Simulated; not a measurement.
# H_i (bond centre, by N) (0) in a 54-atom cell of GaN (F-43m), part 2 of 2

One charge state (0) of a hydrogen interstitial in GaN (F-43m), run in a cell of 54 host atoms with 1 H put in.

Plane-wave PAW DFT, r2SCAN; relaxation and single points of a defect supercell.

So far: Starting point; Geometry, r2SCAN.

### Step 3. Single point on the relaxed structure

Level of this step: plane-wave PAW DFT, r2SCAN; single point of a neutral defect supercell on the structure relaxed with r2SCAN.

This run also reports how far each state near the gap is spread, and the spin density at the nuclei.

Contents of q0_M1.point/input.yaml:

```yaml
crystal:
  checkpoint: "../q0_M1.relax.run"
  host: checkpoint
basis:
  ecutwfc: 500
  xc_grid: 2
hamiltonian:
  xc: r2scan
kpoints:
  mp_grid: { grid: [2, 2, 2], shift: [0.5, 0.5, 0.5] }
magnetization:
  spin_polarized: true
  initial_magnetization: 1
  spin_locking: { lock_magnetization: hard }
scf:
  occupations: { method: fixed }
  max_iter: 80
output:
  forces: true
  eigenvalues: true
  charged_corrections:
    epsilon: 6.01
    static_epsilon: 10.56
    defect_position: [0.375, 0.541667, 0.375]
  eigenstates: { localisation: true }
  populations: true
  efg: {}
checkpoint:
  read: "../q0_M1.relax.run"
  write: "../q0_M1.point.run"
  compress: false
  write_wavefunctions: false
  write_every: 100000
```

On the command line:

```console
dft run input.yaml --threads 4 --pin off --max-ram 7536MiB --backend cpu --events-out ev --progress --plain --runs-dir out
```

Numbers of over 12 decimals in the logs are rounded to 6 here.

What it wrote:

```text
[...]
crystal.checkpoint: the structure is that of <dir>, a `relax` run, at its step 7: its result, under r2scan at a charge of 0 e; 55 atoms read, 0 with a starting moment; crystal.structure_sha256 for this input is
[...]
Crystal: 55 atoms, lattice volume = 614.323 Å³
Basis set: ecut = 500 eV, 15593 PW (Γ), exchange–correlation on 144×144×144 points (8 copies of the dense FFT grid, shifted against one another)
Bands: 299, of which v1, the nominal top of the filled ones, is band 244 counted from 1 (243 counted from 0)
Symmetry: 1 space group operations
[...]
k-points: 4 of 8 (time reversal used)
[...]
Stability of the state it starts from, as read at its close in the collinear treatment: not read, because the mixer in use, unlike msr1, does not test its closes by its own steps (another_mixer); its run was given moments
Starting moments: Σ|m| = 1 μB on 55 of 55 sites; this step starts from the density that it was given
[...]
SCF iter   1: F=—  HF=-112774.826615 eV  |F-HF|=—  |Δ(HF+E_count)|=         —  Δρ=6.46e-7 (↑6.46e-7 ↓6.31e-7)  dr2=6.76e-9  dr2_τ=4.08e-11  dr2_m=3.20e-12  M=1.000 μB ∫|m|=1.105 μB  β_m=1.20  ethr=4.59e-12  ⟨swp⟩=3.4  Hψ=5885  notcnv=0
[...]
SCF iter   2: F=-112774.826615 eV  HF=-112774.826615 eV  |F-HF|=5.44e-9  |Δ(HF+E_count)|=   5.65e-9  Δρ=5.06e-7 (↑5.06e-7 ↓5.02e-7)  dr2=4.29e-9  dr2_τ=2.42e-11  dr2_m=1.31e-12  M=1.000 μB ∫|m|=1.105 μB  ethr=1.39e-12  ⟨swp⟩=2.2  Hψ=4374  notcnv=0
SCF 1 converged in 2 iterations: F = -112774.826615 eV  dr2 = 4.29e-9
[...]
this state was not tested for a lower state beside it, because the mixer in use, unlike msr1, does not test its closes by its own steps (another_mixer; see scf.mixing.algorithm and scf.lower_state_search)
SCF converged after 2 iterations
Magnetization: 1.0000 μB (244.0000 up, 243.0000 down)
Absolute magnetization: 1.1004 μB (∫|ρ↑−ρ↓|, with the PAW one-centre terms)
[...]
Per-site moments (μB) at R_I (Å): [(0.000227904, 0.802998), (0.00254869, 0.802405), (0.00314998, 0.784178), [... 52 left out ...]
Free energy (F): -112774.826615 eV
[...]
Internal energy: -112774.826615 eV  (E = F + TS)
E sigma→0 (E₀):  -112774.826615 eV
Fermi energy:    12.376585 (↑ 12.491383, ↓ 9.394787) eV
[...]
--- Forces (eV/Å), atoms counted from 1 ---
  atom   1  Ga    -0.00068589    -0.00124601    -0.00076037
  atom   2  N     -0.00129905     0.00300320    -0.00126705
  [... 13 atoms left out ...]
  atom  16  N      0.00006078    -0.00235892     0.00647546
  [... 9 atoms left out ...]
  atom  26  N      0.00067538     0.00114436    -0.00084186
  atom  27  Ga    -0.00509988    -0.00652157    -0.00248029
  atom  28  N      0.00352413     0.01233193    -0.00213916
  atom  29  Ga     0.00654091     0.00365851    -0.00588660
  [... 2 atoms left out ...]
  atom  32  N      0.00782104    -0.00257017     0.00065580
  atom  33  Ga    -0.00021781    -0.00717638     0.00172241
  atom  34  N      0.00127670    -0.00445229     0.00174289
  [... 10 atoms left out ...]
  atom  45  Ga    -0.00641428     0.00219262     0.00745270
  [... 9 atoms left out ...]
  atom  55  H      0.00433908    -0.00381628     0.00593087
  max |Σ_I F_I| component: 3.81e-3 eV/Å
--- PAW observables at the nuclei: V_zz in 10²¹ V/m², potentials from the cell's mean, atoms counted from 1 ---
  [... 30 lines on atoms farther from the defect left out ...]
  atom  16  N  V_zz =    +1.260469   η = 0.9465   by run symmetry: allowed
            electrostatic potential = -518.035247 V   contact ρ = 1410.817850 e/Å³   contact ρ_s (e/Å³): all electrons +0.829762, valence +0.875453
  [... 18 lines on atoms farther from the defect left out ...]
  atom  26  N  V_zz =    +0.237024   η = 0.5642   by run symmetry: allowed
[...]
atom  27  Ga V_zz =    -3.289712   η = 0.6128   by run symmetry: allowed
[...]
atom  28  N  V_zz =    +1.118742   η = 0.0150   by run symmetry: allowed
[...]
atom  29  Ga V_zz =    -3.270167   η = 0.6065   by run symmetry: allowed
[...]
atom  32  N  V_zz =    +1.259773   η = 0.9451   by run symmetry: allowed
[...]
atom  33  Ga V_zz =    +7.218106   η = 0.0147   by run symmetry: allowed
[...]
atom  34  N  V_zz =    +1.256398   η = 0.9061   by run symmetry: allowed
[...]
atom  45  Ga V_zz =    -3.268723   η = 0.6048   by run symmetry: allowed
[...]
atom  55  H  V_zz =    +3.286698   η = 0.0002   by run symmetry: allowed
[...]
--- Band table (eV; the first three rows and the last of 8) ---
[...]
[... further k-points left out ...]
--- Löwdin populations: 55 sites ---
  site symbol       q [e]    m [muB]
     0     Ga     12.1905     0.0020
     1      N      5.7715     0.0026
  [... 13 atoms left out ...]
    15      N      5.7656     0.0644
  [... 9 atoms left out ...]
    25      N      5.7699     0.0045
    26     Ga     12.1788     0.0046
    27      N      5.7438     0.2004
    28     Ga     12.1798     0.0054
  [... 2 atoms left out ...]
    31      N      5.7656     0.0643
    32     Ga     12.4068     0.3500
    33      N      5.7657     0.0651
  [... 10 atoms left out ...]
    44     Ga     12.1798     0.0054
  [... 9 atoms left out ...]
    54      H      0.8053     0.0187
  spilling = 0.002247 (of n_electrons = 487.000000)
```

It took 2 min on 4 threads of Arm Neoverse V1, shared host; peak memory 4.8 GiB; 7.3 min of CPU time.

States next to the filling edge at the first k-point, on the run's own zero (eigenstates.tsv). The participation number counts the atoms that a state is spread over, of 55; bands count from 0.

```tsv
spin	band	energy (eV)	occupation	participation	largest share on	share
down	237	8.686	1.00	34.0	N22	0.05
down	238	8.735	1.00	31.4	N24	0.06
down	239	8.936	1.00	36.7	N40	0.04
down	240	8.943	1.00	35.1	N22	0.05
down	241	9.375	1.00	34.6	N48	0.04
down	242	9.395	1.00	35.7	N34	0.04
down	243	12.262	0.00	53.5	N34	0.03
down	244	13.487	0.00	11.5	H55	0.18
down	245	13.943	0.00	45.8	Ga33	0.06
down	246	14.079	0.00	50.3	Ga33	0.03
down	247	14.164	0.00	49.8	Ga7	0.03
up	238	8.705	1.00	31.5	N24	0.06
up	239	8.912	1.00	36.8	N40	0.04
up	240	8.913	1.00	35.2	N54	0.05
up	241	9.353	1.00	33.9	N48	0.05
up	242	9.372	1.00	35.2	N6	0.04
up	243	11.938	1.00	19.1	H55	0.13
up	244	12.682	0.00	24.1	Ga33	0.12
up	245	13.893	0.00	43.0	Ga33	0.07
up	246	14.030	0.00	50.0	Ga33	0.04
up	247	14.124	0.00	50.1	Ga7	0.03
up	248	14.228	0.00	49.4	Ga5	0.03
```

Löwdin populations of the atoms near the centre, and their excess over far atoms of the same element, which can also hold differences between inequivalent host sites (the log counts sites from 0):

```tsv
atom	distance from the centre (Å)	electrons	excess
H55	0.40	0.805	-
Ga33	1.32	12.407	0.215
N28	1.44	5.744	-0.028
Ga27	2.53	12.179	-0.013
N32	2.54	5.766	-0.006
N16	2.54	5.766	-0.006
Ga45	2.54	12.180	-0.012
Ga29	2.54	12.180	-0.012
```

The largest moments in the atoms' spheres: N28 0.07, N34 0.06, N16 0.06, N32 0.06, Ga33 0.04, N40 0.02 μB.

Contact couplings A = (2/3) μ0 ge μB gN μN ρs / (2S h), for each element's most abundant magnetic isotope:

```tsv
atom	isotope	distance from the centre (Å)	contact spin density (e/Å³)	A (MHz)
Ga33	69Ga	1.32	10.5	1676.3
Ga21	69Ga	4.08	0.545	86.8
N28	14N	1.44	1.67	80.0
Ga3	69Ga	4.07	0.495	78.9
Ga19	69Ga	4.07	0.494	78.8
N34	14N	2.56	0.859	41.1
H55	1H	0.40	-0.0620	-41.1
N16	14N	2.54	0.830	39.7
N32	14N	2.54	0.829	39.7
Ga25	69Ga	5.10	0.181	28.9
```

From the caveats of place-levels on the r2SCAN run of this state at a 2×2×2 shifted mesh, each cut to its opening words:

- charge 0 (1 μB): a band-filling correction moves a carrier to the host's band edge, which changes its energy by -0.401 eV
- charge 0 (1 μB): its displacements don't fall off away from the defect: farther atoms stand 0.018 Å off the host's places
- charge 0 (1 μB): flagged: stability check not made

### Step 4. Outcome

```yaml
charge: 0
total_moment: 1.00 μB, locked in the input
energy_gained_in_the_first_finished_relaxation_of_this_state_as_set_up: 8.48 eV, from the start as set up
largest_displacement_from_the_places_given_at_the_start: 0.48 Å
neighbours_of_h55: N 1.04, Ga 1.72, Ga 2.29, Ga 2.29, Ga 2.30, N 2.83, N 2.83, N 2.83 Å
states_at_the_filling_edge: highest filled above lowest empty
```

**Reading.** At charge 0 the cell relaxes by 8.48 eV from its start (a figure that depends in part on that start) in its first finished relaxation; after the last one (r2SCAN) atoms stand up to 0.48 Å from the places given at the start. place-levels (r2SCAN) holds charge 0 at 1 μB, and puts (+1/0) at 2.68 eV (with band filling) (no change of the lowest state) and (0/−1) at 2.17 eV (with band filling) (no change of the lowest state) above the valence top, with a gap of 2.17 eV. The energy fell by 8.478 eV from the randomly displaced start; against the sites as typed, N28 ends farthest off, by 0.48 Å, once the mean shift is taken out. Under r2SCAN at a 2×2×2 shifted mesh, the highest filled level lies above the lowest empty one, over k-points or spin channels, which fixed occupations don't describe. Under r2SCAN at a 2×2×2 shifted mesh, the place-levels run that reads this state adds a band-filling term of -0.40 eV, which it does where it finds carriers beyond a band edge of the host. Under r2SCAN the spin or a carrier reads as spread out; as far as it is, those hyperfine couplings shrink as the cell grows and aren't those of a centre alone. Limits: r2SCAN makes the gap too small and tends to spread out bound carriers.

[Logs are printed without paths, hosts, clocks, repeated set-up lines and the standing remarks that a program may print on its own settings, such as how far it seeks lower states.]

[Hosts, paths, dates, database ids (printed as entryN), source tags and the programs' standing remarks are cut or masked in the printed files.]

[A defect's name tells the site on which it was built; relaxed atoms can leave that site.]

[For some hosts the program warned that the k-mesh of the response run may be too coarse for force constants and the static dielectric constant; such warnings are not shown here.]
